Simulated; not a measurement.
# Pt (Fm-3m) as a conductor: channels at the Fermi level, part 2 of 2

Is Pt (Fm-3m) a good ballistic conductor?

unnamed code; plane-wave DFT, PBE, JTH PAW files; ballistic transport by layer matching (Landauer), zero bias.

So far, lead conductance per cell (G₀): step 3 (current along the normal of (100)) 2.07.

## 4. Current along the normal of (110)

The cell is set up so that its first two vectors span the (110) plane. A perfect crystal passes every channel, so the count of right-moving states at the Fermi level is the result.

This run holds the same structure in another cell (b 2.773 → 3.922 Å, c 3.922 → 2.773 Å).

File input.yaml:

```yaml
crystal:
  lattice:
    - [2.7731313745, 0.0, 0.0]
    - [0.0, 3.9218, 0.0]
    - [0.0, 0.0, 2.7731313745]
  atoms:
    - { symbol: Pt, position: [0.0, 0.0, 0.0] }
    - { symbol: Pt, position: [0.5, 0.5, 0.5] }
hamiltonian:
  xc: pbe
  pseudopotentials: { kind: paw, source: jth }
scf:
  occupations: { method: fermi_dirac, width: 0.1 }
kpoints:
  mp_grid: { grid: [14, 10, 14] }
output:
  transmission:
    leads: [[0, 0]]
    kmesh: [30, 22]
    e_range: [-0.27, 0.27]
    de: 0.036
```

The run is started by

```sh
$ dft run input.yaml --threads 2 --pin off --max-ram 4096MiB --backend cpu --events-out ev --progress --plain --runs-dir out
```

Numbers of over 12 decimals in the logs are rounded to 6 here.

What it wrote:

```text
[...]
Crystal: 2 atoms, lattice volume = 30.160 Å³
Basis set: ecut = 750 eV, 1417 PW (Γ)
Bands: 14, of which v1, the nominal top of the filled ones, is band 10 counted from 1 (9 counted from 0)
Symmetry: 32 space group operations
[...]
k-points: 216 of 1960
[...]
SCF iter   1: F=—  HF=-20335.368035 eV  |F-HF|=—  |Δ(HF+E_count)|=         —  Δρ=7.56e-2  dr2=1.63e0  ethr=3.10e-3  ⟨swp⟩=8.2  Hψ=26283  notcnv=0
[...]
SCF iter   7: F=-20334.767612 eV  HF=-20334.767612 eV  |F-HF|=3.49e-10  |Δ(HF+E_count)|=   4.66e-8  Δρ=1.60e-6  dr2=2.33e-10  ethr=5.00e-10  ⟨swp⟩=5.2  Hψ=13828  notcnv=0
SCF 1 converged in 7 iterations: F = -20334.767612 eV  dr2 = 2.33e-10
[...]
transmission: 100 of 960 steps passed
transmission: 195 of 960 steps passed
[...]
transmission: 960 of 960 steps passed
SCF converged after 7 iterations
Free energy (F): -20334.767612 eV
[...]
Internal energy: -20334.660290 eV  (E = F + TS)
E sigma→0 (E₀):  -20334.713951 eV
Entropy (-TS):   -0.107322 eV (-53.661 meV/atom)
Fermi energy:    17.834774 eV
[...]
--- Band table (eV; the first three rows and the last of 216) ---
  k-point 0: bands = [... 6 lower, 16.1959, 16.1976, 17.8303, 18.3191, 18.3191, 19.6461, 26.7068, 29.4503]
  k-point 1: bands = [... 6 lower, 16.1302, 16.2018, 17.5073, 17.6822, 18.2627, 20.5878, 26.4016, 29.1888]
  k-point 2: bands = [... 6 lower, 15.9526, 16.2440, 16.4013, 17.2926, 18.0965, 22.0824, 25.5289, 28.6699]
  k-point 215: bands = [... 6 lower, 15.8390, 15.8390, 18.3214, 18.3214, 25.0266, 25.0266, 26.1537, 26.1537]
--- Transmission ---
  basis      : 173 plane waves across, 5 finite elements along
  points     : 192, standing for a mesh of 30 x 22
[...]
crystal 0  : Pt2, at the sites [0, 0], period 2.7731 Å: whole cells are its period
[...]
filled         : 11.2 meV over the level at which it is neutral
    channels       : 2.813636e0 a spin
[...]
slowest decay  : 0.0232 /Å at (0.3333, 0.5000)
```

Wall time 6 min (2 threads of Intel Xeon 6975P-C (Granite Rapids), shared host); peak memory 0.49 GiB; 11 min of CPU time.

Numbers from this step:

| Quantity | Value |
| --- | --- |
| cell area | 10.88 Å² |
| ballistic conductance of the lead | 2.06e15 S/m² |
| estimated errors of the lead's conductance | 0, 2.8, 1.8 % (band edges, k-mesh, distance from neutral) |
| lead conductance per cell | 2.897 G₀ |

Per spin. Open channels, zone mean, lead against energy, zero at the Fermi level:

| energy (eV) | open channels, zone mean, lead |
| --- | --- |
| -0.270 | 3.25 |
| -0.234 | 3.33 |
| -0.198 | 3.36 |
| -0.162 | 3.38 |
| -0.126 | 3.31 |
| -0.090 | 3.22 |
| -0.054 | 3.18 |
| -0.018 | 3.02 |
| 0.018 | 2.81 |
| 0.054 | 2.57 |
| 0.090 | 2.45 |
| 0.126 | 2.27 |
| 0.162 | 2.11 |
| 0.198 | 1.97 |
| 0.234 | 1.90 |
| 0.270 | 1.82 |

Open channels over k1 and k2. At -0.0180 eV from the Fermi level (the log's summary may quote the solved energy on the other side of it).

Values, 12 rows by 16 columns, each cell a mean:
```
4.95 4.07 3.33 1.56 1.52 2.45 3.56 4.00 4.00 4.00 3.05 1.82 1.48 2.08 4.00 4.53
4.84 3.35 3.53 2.73 3.46 3.57 3.61 3.66 4.00 3.47 3.58 3.67 2.99 2.90 3.73 4.12
2.17 3.09 3.30 3.95 4.00 3.90 2.68 3.43 3.87 2.77 3.37 4.00 4.00 3.75 2.96 2.87
2.00 2.00 2.87 3.36 3.47 2.47 2.69 3.49 3.61 3.40 2.33 2.84 3.66 3.09 2.40 2.00
2.18 2.01 2.87 3.00 2.32 2.00 2.00 2.34 2.88 2.04 2.00 2.02 2.76 3.00 2.40 2.10
4.58 3.15 3.01 3.00 2.80 2.00 2.00 2.53 3.53 2.07 2.00 2.27 3.00 3.00 3.05 3.58
3.09 2.07 2.87 3.00 2.56 2.00 2.00 2.53 3.29 2.07 2.00 2.15 2.88 3.00 2.40 2.58
2.00 2.00 2.87 3.10 2.75 2.00 2.44 2.78 3.11 2.73 2.10 2.19 3.12 3.00 2.40 2.00
2.00 2.40 2.99 3.76 3.93 3.49 2.53 3.58 3.75 3.16 2.88 3.73 3.96 3.42 2.58 2.25
3.24 3.47 3.62 3.64 3.90 3.83 3.11 3.36 4.00 2.84 3.50 3.96 3.73 3.65 3.43 3.73
5.61 3.70 3.33 1.93 2.11 3.08 3.93 4.00 4.00 4.00 3.72 2.44 1.98 2.24 3.95 4.39
4.21 3.59 2.24 1.42 1.88 2.00 3.20 4.00 4.00 4.00 2.27 2.00 1.67 1.39 2.98 4.24
```
Columns: k1 (b1) from -0.5 to 0.467; rows upwards: k2 (b2) from -0.5 to 0.455.

K parallel (0, 0); listed up to 1.5 Å⁻¹. Table of Im kz of the slowest decaying states by energy, zero at the Fermi level:

```
energy (eV)  decay 1 (Å⁻¹)  decay 2 (Å⁻¹)  decay 3 (Å⁻¹)  decay 4 (Å⁻¹)
     -0.270          0.500          0.597          0.759           1.13
     -0.234          0.501          0.602          0.760           1.13
     -0.198          0.501          0.608          0.762           1.13
     -0.162          0.501          0.613          0.764           1.13
     -0.126          0.502          0.618          0.765           1.14
     -0.090          0.502          0.622          0.767           1.14
     -0.054          0.502          0.627          0.768           1.14
     -0.018          0.502          0.632          0.769           1.14
      0.018         0.0619          0.503          0.636          0.771
      0.054         0.0993          0.503          0.641          0.772
      0.090          0.126          0.503          0.645          0.774
      0.126          0.147          0.503          0.649          0.775
      0.162          0.165          0.504          0.653          0.776
      0.198          0.182          0.504          0.657          0.778
      0.234          0.196          0.504          0.661          0.779
      0.270          0.210          0.504          0.665          0.780
```

The ballistic conductance of the lead is 2.1e15 S/m², 0.96 % under the 2.1e15 S/m² of the last finished run, within the error estimates, leads' steps apart, of 3.1 and 2.8 %.

## 5. Current along the normal of (111)

The cell is set up so that its first two vectors span the (111) plane. A perfect crystal passes every channel, so the count of right-moving states at the Fermi level is the result.

System of this step: Pt. It takes space group Fm-3m (No. 225, cubic). Conventional cell: a = 3.922 Å, b = 3.922 Å, c = 3.922 Å, α = 90.00°, β = 90.00°, γ = 90.00°. Nearest to Pt lie 12 Pt at 2.77 Å. built on the (1 1 1) plane.

input.yaml, the sections that differ from step 4:

```yaml
crystal:
  lattice:
    - [2.7731313745, 0.0, 0.0]
    - [-1.3865656872, 2.4016022183, 0.0]
    - [0.0, 0.0, 6.7927568571]
  atoms:
    - { symbol: Pt, position: [0.0, 0.0, 0.0] }
    - { symbol: Pt, position: [0.3333333333, 0.6666666667, 0.3333333333] }
    - { symbol: Pt, position: [0.6666666667, 0.3333333333, 0.6666666667] }
kpoints:
  mp_grid: { grid: [16, 16, 6] }
output:
  transmission:
    leads: [[0, 0]]
    kmesh: [34, 34]
    e_range: [-0.27, 0.27]
    de: 0.036
# hamiltonian, scf: as in step 4
```

What it wrote:

```text
[...]
Crystal: 3 atoms, lattice volume = 45.239 Å³
Basis set: ecut = 750 eV, 2119 PW (Γ)
Bands: 19, of which v1, the nominal top of the filled ones, is band 15 counted from 1 (14 counted from 0)
Symmetry: 36 space group operations
[...]
k-points: 162 of 1536
[...]
SCF iter   1: F=—  HF=-30503.048554 eV  |F-HF|=—  |Δ(HF+E_count)|=         —  Δρ=7.57e-2  dr2=2.46e0  ethr=3.10e-3  ⟨swp⟩=7.1  Hψ=22875  notcnv=0
[...]
SCF iter   7: F=-30502.145509 eV  HF=-30502.145509 eV  |F-HF|=6.95e-9  |Δ(HF+E_count)|=   1.91e-7  Δρ=5.11e-6  dr2=8.45e-9  ethr=3.33e-10  ⟨swp⟩=5.6  Hψ=12186  notcnv=0
SCF 1 converged in 7 iterations: F = -30502.145509 eV  dr2 = 8.45e-9
[...]
transmission: 144 of 1368 steps passed
transmission: 276 of 1368 steps passed
[...]
transmission: 1368 of 1368 steps passed
SCF converged after 7 iterations
Free energy (F): -30502.145509 eV
[...]
Internal energy: -30501.977081 eV  (E = F + TS)
E sigma→0 (E₀):  -30502.061295 eV
Entropy (-TS):   -0.168427 eV (-56.142 meV/atom)
Fermi energy:    17.830744 eV
[...]
--- Band table (eV; the first three rows and the last of 162) ---
  k-point 0: bands = [... 11 lower, 14.5511, 16.1953, 16.1953, 17.0042, 17.0042, 17.0042, 17.0042, 28.2100]
  k-point 1: bands = [... 11 lower, 15.6420, 16.1675, 16.1675, 16.5643, 16.5643, 17.4351, 17.4351, 26.1419]
  k-point 2: bands = [... 11 lower, 16.1083, 16.1083, 16.2332, 16.2332, 16.7989, 17.7490, 17.7490, 24.4179]
  k-point 161: bands = [... 11 lower, 15.8581, 17.6456, 17.6456, 17.8619, 22.7261, 22.7261, 23.7256, 24.2366]
--- Transmission ---
  basis      : 109 plane waves across, 12 finite elements along
  points     : 114, standing for a mesh of 34 x 34
[...]
crystal 0  : Pt3, at the sites [0, 0], period 6.7928 Å: whole cells are its period
[...]
filled         : 8.0 meV over the level at which it is neutral
    channels       : 1.711938e0 a spin
[...]
slowest decay  : 0.1217 /Å at (0.3529, 0.2941)
```

Run time: 2.5 min. Hardware: 2 threads; peak memory 0.55 GiB; 4.6 min of CPU time.

This step gave:

```
free energy                                : -30502.1455 eV
energy at zero smearing                    : -30502.0613 eV
cell area                                  : 6.660 Å²
estimated errors of the lead's conductance : 0, 3.4, 1.4 % (band edges, k-mesh, distance from neutral)
lead conductance per cell                  : 1.774 G₀
```

Per spin. Open channels, zone mean, lead against energy, zero at the Fermi level:

```csv
energy (eV),"open channels, zone mean, lead"
-0.270,1.94
-0.234,1.97
-0.198,2.01
-0.162,2.04
-0.126,2
-0.090,1.97
-0.054,1.97
-0.018,1.85
0.018,1.71
0.054,1.62
0.090,1.44
0.126,1.33
0.162,1.23
0.198,1.19
0.234,1.08
0.270,1.03
```

Open channels over k1 and k2. At -0.0180 eV from the Fermi level (the log's summary may quote the solved energy on the other side of it).

Ten even steps from '0' (0.00) to '9' (3.00), each cell a mean:
```
4796566679776665875665555597555556
6778586677976668697665333555353336
6648668888777888666666643661136436
6667966666333466666976665442004446
6686966666433336666688686696334398
6897966666663336666666879977366547
6698933346665333666633369886653336
6676943333356643666333334876666436
6666965333334665666333333688666656
5748966666444466666444466666884675
5788666666666666666666666666666895
4486577666665555666665555666667758
6666577866443333666665333444669756
6635666688333333666356643333359666
6633466687843335666334665533339796
6634445669986446666433366664449898
6883653897787876666633336666669697
6663301364666688666653333666669666
6635610166356668666777444777767856
6633463346334665686988889888886856
5644444894444466797466689986664698
5466666676666666365666666766666674
```
Columns: k1 (b1) from -0.5 to 0.471; rows upwards: k2 (b2) from -0.5 to 0.471.

K parallel (0, 0); listed up to 1.5 Å⁻¹. Table of Im kz of the slowest decaying states by energy, zero at the Fermi level:

| energy (eV) | decay 1 (Å⁻¹) | decay 2 (Å⁻¹) | decay 3 (Å⁻¹) | decay 4 (Å⁻¹) |
| --- | --- | --- | --- | --- |
| -0.270 | 0.0827 | 0.696 | 0.771 | - |
| -0.234 | 0.0897 | 0.702 | 0.773 | - |
| -0.198 | 0.0960 | 0.707 | 0.774 | - |
| -0.162 | 0.102 | 0.713 | 0.776 | - |
| -0.126 | 0.107 | 0.718 | 0.777 | - |
| -0.090 | 0.112 | 0.723 | 0.779 | - |
| -0.054 | 0.117 | 0.728 | 0.781 | - |
| -0.018 | 0.122 | 0.733 | 0.782 | - |
| 0.018 | 0.126 | 0.738 | 0.784 | - |
| 0.054 | 0.0643 | 0.130 | 0.742 | 0.785 |
| 0.090 | 0.106 | 0.134 | 0.747 | 0.786 |
| 0.126 | 0.135 | 0.138 | 0.751 | 0.788 |
| 0.162 | 0.141 | 0.159 | 0.756 | 0.789 |
| 0.198 | 0.144 | 0.179 | 0.760 | 0.790 |
| 0.234 | 0.148 | 0.197 | 0.764 | 0.792 |
| 0.270 | 0.151 | 0.213 | 0.768 | 0.793 |

The ballistic conductance of the lead is 2.1e15 S/m², 0.019 % under the 2.1e15 S/m² of the last finished run, within the error estimates, leads' steps apart, of 2.8 and 3.4 %.

## 6. Sums over the Fermi surface

This step: plane-wave DFT, PBE, JTH PAW files; ballistic transport by layer matching (Landauer), zero bias; Drude sums at 300 K from the states by energy.

This step gave:

| Item | Value |
| --- | --- |
| neutral level | -0.01407 eV from the run's Fermi level |
| DOS at the Fermi level | 2.032 states/eV a cell |
| DOS at the Fermi level per atom | 2.032 states/eV an atom |
| plasma energies | 8.803, 8.803, 8.803 eV |
| r.m.s. Fermi speed | 469073 m/s |
| resistivity × relaxation time, principal values | 6.31e-22, 6.31e-22, 6.31e-22 Ω m s |
| resistivity × relaxation time | 6.31e-22 Ω m s |

Conductivity over relaxation time, 300 K, Cartesian axes of the cell (S/(m s)):

```
1583580000000000131072                      0                      0
                     0 1583580000000000131072                      0
                     0                      0 1583580000000000131072
```

Density of states, thermal kernel of 300 K against energy, zero at the neutral level; read off at these points:

energy (eV), density of states, thermal kernel of 300 K (states/eV a cell) and a bar from the least value:
```
    -1.50       1.22 ################
    -1.40       1.17 ###############
    -1.35       1.15 ###############
    -1.25       1.12 ##############
    -1.20       1.11 ##############
    -1.10       1.10 ##############
    -1.00       1.09 ##############
    -0.95       1.09 ##############
    -0.85       1.11 ##############
    -0.75       1.13 ##############
    -0.70       1.14 ###############
    -0.60       1.19 ###############
    -0.55       1.22 ################
    -0.45       1.30 #################
    -0.35       1.43 ###################
    -0.30       1.53 #####################
    -0.20       1.88 ###########################
    -0.10       2.06 ##############################
    -0.05       2.07 ##############################
     0.00       2.03 #############################
     0.05       1.88 ###########################
     0.10       1.64 #######################
     0.20       1.26 ################
     0.30       0.97 ############
     0.35       0.88 ##########
     0.45       0.72 #######
     0.55       0.33 #
     0.60       0.28 
     0.70       0.28 
     0.75       0.27 
     0.85       0.27 
     0.95       0.27 
     1.00       0.27 
     1.10       0.27 
     1.20       0.27 
     1.25       0.27 
     1.35       0.27 
     1.40       0.27 
     1.50       0.27
```

Table of squared plasma energy, xx = yy = zz by chemical potential, zero at the neutral level:

chemical potential (eV), squared plasma energy, xx = yy = zz (eV²) and a bar from the least value:
```
    -1.50       92.2 ############################
    -1.40       91.9 ############################
    -1.30       91.7 ############################
    -1.20       91.6 ############################
    -1.10       91.8 ############################
    -1.00       92.0 ############################
    -0.90       92.4 ############################
    -0.80       92.8 #############################
    -0.65       93.5 #############################
    -0.55       93.8 ##############################
    -0.45       94.1 ##############################
    -0.35       94.1 ##############################
    -0.25       93.1 #############################
    -0.15       88.9 #########################
    -0.05       81.5 ###################
     0.00       77.5 ###############
     0.05       73.3 ###########
     0.15       67.0 #####
     0.25       64.0 ###
     0.35       62.6 #
     0.45       61.1 
     0.55       61.4 
     0.65       63.8 ##
     0.80       67.4 ######
     0.90       69.7 ########
     1.00       71.9 ##########
     1.10       74.0 ############
     1.20       76.0 ##############
     1.30       78.0 ###############
     1.40       79.9 #################
     1.50       81.7 ###################
```

The last column is rho x lambda for a spherical Fermi surface alone. Sharvin, by row:

| run | G per area (S/m²) | 0.75 / (G per area) (Ω m²) |
| --- | --- | --- |
| hkl100 | 2.08e15 | 3.60e-16 |
| hkl110 | 2.06e15 | 3.63e-16 |
| hkl111 | 2.06e15 | 3.63e-16 |

## 7. Results

| Quantity | Value |
| --- | --- |
| Sharvin conductance along the normal of (100) | 2.1e15 S/m² |
| Sharvin conductance along the normal of (110) | 2.1e15 S/m² |
| Sharvin conductance along the normal of (111) | 2.1e15 S/m² |
| DOS at the Fermi level per atom | 2.03 states/eV an atom |
| r.m.s. Fermi speed | 4.7e5 m/s |
| resistivity × relaxation time | 6.3e-22 Ω m s |

Pt (Fm-3m) conducts ballistically at 2.1 to 2.1×10¹⁵ S/m², above copper's free-electron value, G0 k_F²/4π = 1.14×10¹⁵ S/m² for k_F = 1.36 Å⁻¹. The mean over these directions is 2.1×10¹⁵ S/m²; for a spherical Fermi surface 3/(4 G/A) would give ρλ = 3.6×10⁻¹⁶ Ω m², and narrow wires want a small ρλ. The best direction conducts 0.98 % more than the worst; with an error estimate of up to 3.4 % on each value, that isn't resolved. This Fermi surface has several sheets, so the spherical formula is a guide alone. With the measured resistivity, 10.8 µΩ cm at 300 K (CRC Handbook of Chemistry and Physics, 84th ed., 2003, Electrical Resistivity of Pure Metals), ρτ gives a relaxation time of 5.8 fs and a mean free path near 2.7 nm. A ballistic conductance counts channels; it says nothing of how often electrons scatter. Spin-orbit coupling is left out, which matters for Pt. 1 further run is left out: refused by the program, or repeats without effect or without named leads.

[Logs are printed without paths, hosts, clocks, repeated set-up lines and the standing remarks that a program may print on its own settings, such as how far it seeks lower states.]

[Hosts, paths, dates, database ids (printed as entryN), source tags and the programs' standing remarks are cut or masked in the printed files.]
